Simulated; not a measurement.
Computed results, one entry a study.

```yaml
crystal:
  lattice:
    - [0.0, 3.3435, 3.3435]
    - [3.3435, 0.0, 3.3435]
    - [3.3435, 3.3435, 0.0]
  atoms:
    - { symbol: Pb, position: [0.0, 0.0, 0.0] }
    - { symbol: Li, position: [0.75, 0.75, 0.75] }
    - { symbol: Li, position: [0.25, 0.25, 0.25] }
    - { symbol: Li, position: [0.5, 0.5, 0.5] }
kpoints:
  mp_grid: { grid: [10, 10, 10] }
  band_path:
    path:
      - [[0.0, 0.0, 0.0], [0.5, 0.0, 0.5], [0.625, 0.25, 0.625]]
      - [[0.375, 0.375, 0.75], [0.0, 0.0, 0.0], [0.5, 0.5, 0.5], [0.5, 0.25, 0.75], [0.5, 0.0, 0.5]]
    npoints: 8
scf:
  occupations: { method: fermi_dirac, width: 0.05 }
  n_extra_bands: 10
hamiltonian:
  xc: lda
  pseudopotentials: { kind: paw }
output:
  forces: true
  stress: true
  dos:
    projected: true
    de: 0.05
    e_range: [-30, 12]
    nscf_kmesh: { grid: [12, 12, 12] }
  fatbands: true
  eigenstates:
    kpoints:
      - [0.0, 0.0, 0.0]
      - [0.08333333, 0.0, 0.08333333]
      - [0.16666667, 0.0, 0.16666667]
      - [0.25, 0.0, 0.25]
      - [0.33333333, 0.0, 0.33333333]
      - [0.41666667, 0.0, 0.41666667]
      # [... 42 more points ...]
      - [-0.33333333, -0.33333333, 0.0]
      - [-0.41666667, -0.41666667, 0.0]
    e_range: [-9.0, 4.0]
    unfold: { supercell_matrix: [[2, 1, 1], [1, 2, 1], [1, 1, 2]] }
# title: Li3Pb: spectral function in the small cell's zone
# method: DFT, LDA, plane-wave PAW, default files, scalar-relativistic
# program: unnamed code
# settings: cutoff 420 eV, 10×10×10 k-mesh, Fermi-Dirac occupations, smearing width 0.05 eV, photon energies (21.2, 40.8, 100, 1486.7, 5414.7) eV, gaussian fwhm 0.6 eV, lorentzian fwhm at zero 0.2 eV, lorentzian slope 0.05 eV per eV, sample temperature 77 K, light unpolarised, analyser angle 54.7 deg from the beam (unpolarised) or the polarisation (linear), emission gaussian fwhm 0.2 eV, DOS k mesh 12×12×12, DOS method tetrahedron, spectral half width 0.08 eV, supercell matrix ([2, 1, 1], [1, 2, 1], [1, 1, 2]), paw
# cost: 1 run, 3.7 s in all on 4 threads of Intel Xeon Platinum 8488C (Sapphire Rapids), shared host (the runs of this entry)
# notes: At 1486.7 eV the valence spectrum has its highest listed peaks within 13 eV at 1.1 eV (Pb 6p), 2.3 eV (Pb 6p) and 8.2 eV (Pb 6s), and the deeper Pb 5d line at 16.1 eV is higher still (without the spin–orbit splitting that a measurement shows). Spin–orbit coupling is left out, which matters for the heavy atoms here.
# least gap of the main run, on its meshes and path: under 0.05 eV or none
# weight of the stored levels near the edges (6 eV each way at most) held by levels of under half a state: 42 %, in 2.5 levels a point
# strongest listed peak within 13 eV of the zero, at 1486.7 eV: 8.2 eV binding, mostly Pb 6s
# strongest listed peak within 13 eV of the zero, at 21.2 eV: 1.1 eV binding, mostly Pb 6p
```

[Logs are printed without paths, hosts, clocks, repeated set-up lines and the standing remarks that a program may print on its own settings, such as how far it seeks lower states.]

[Hosts, paths, dates, database ids (printed as entryN), source tags and the programs' standing remarks are cut or masked in the printed files.]

[Maps of the electrostatic potential energy from the program leave out the sawtooth potential of an applied field or a dipole correction, so their vacuum need not be flat; work functions include it.]
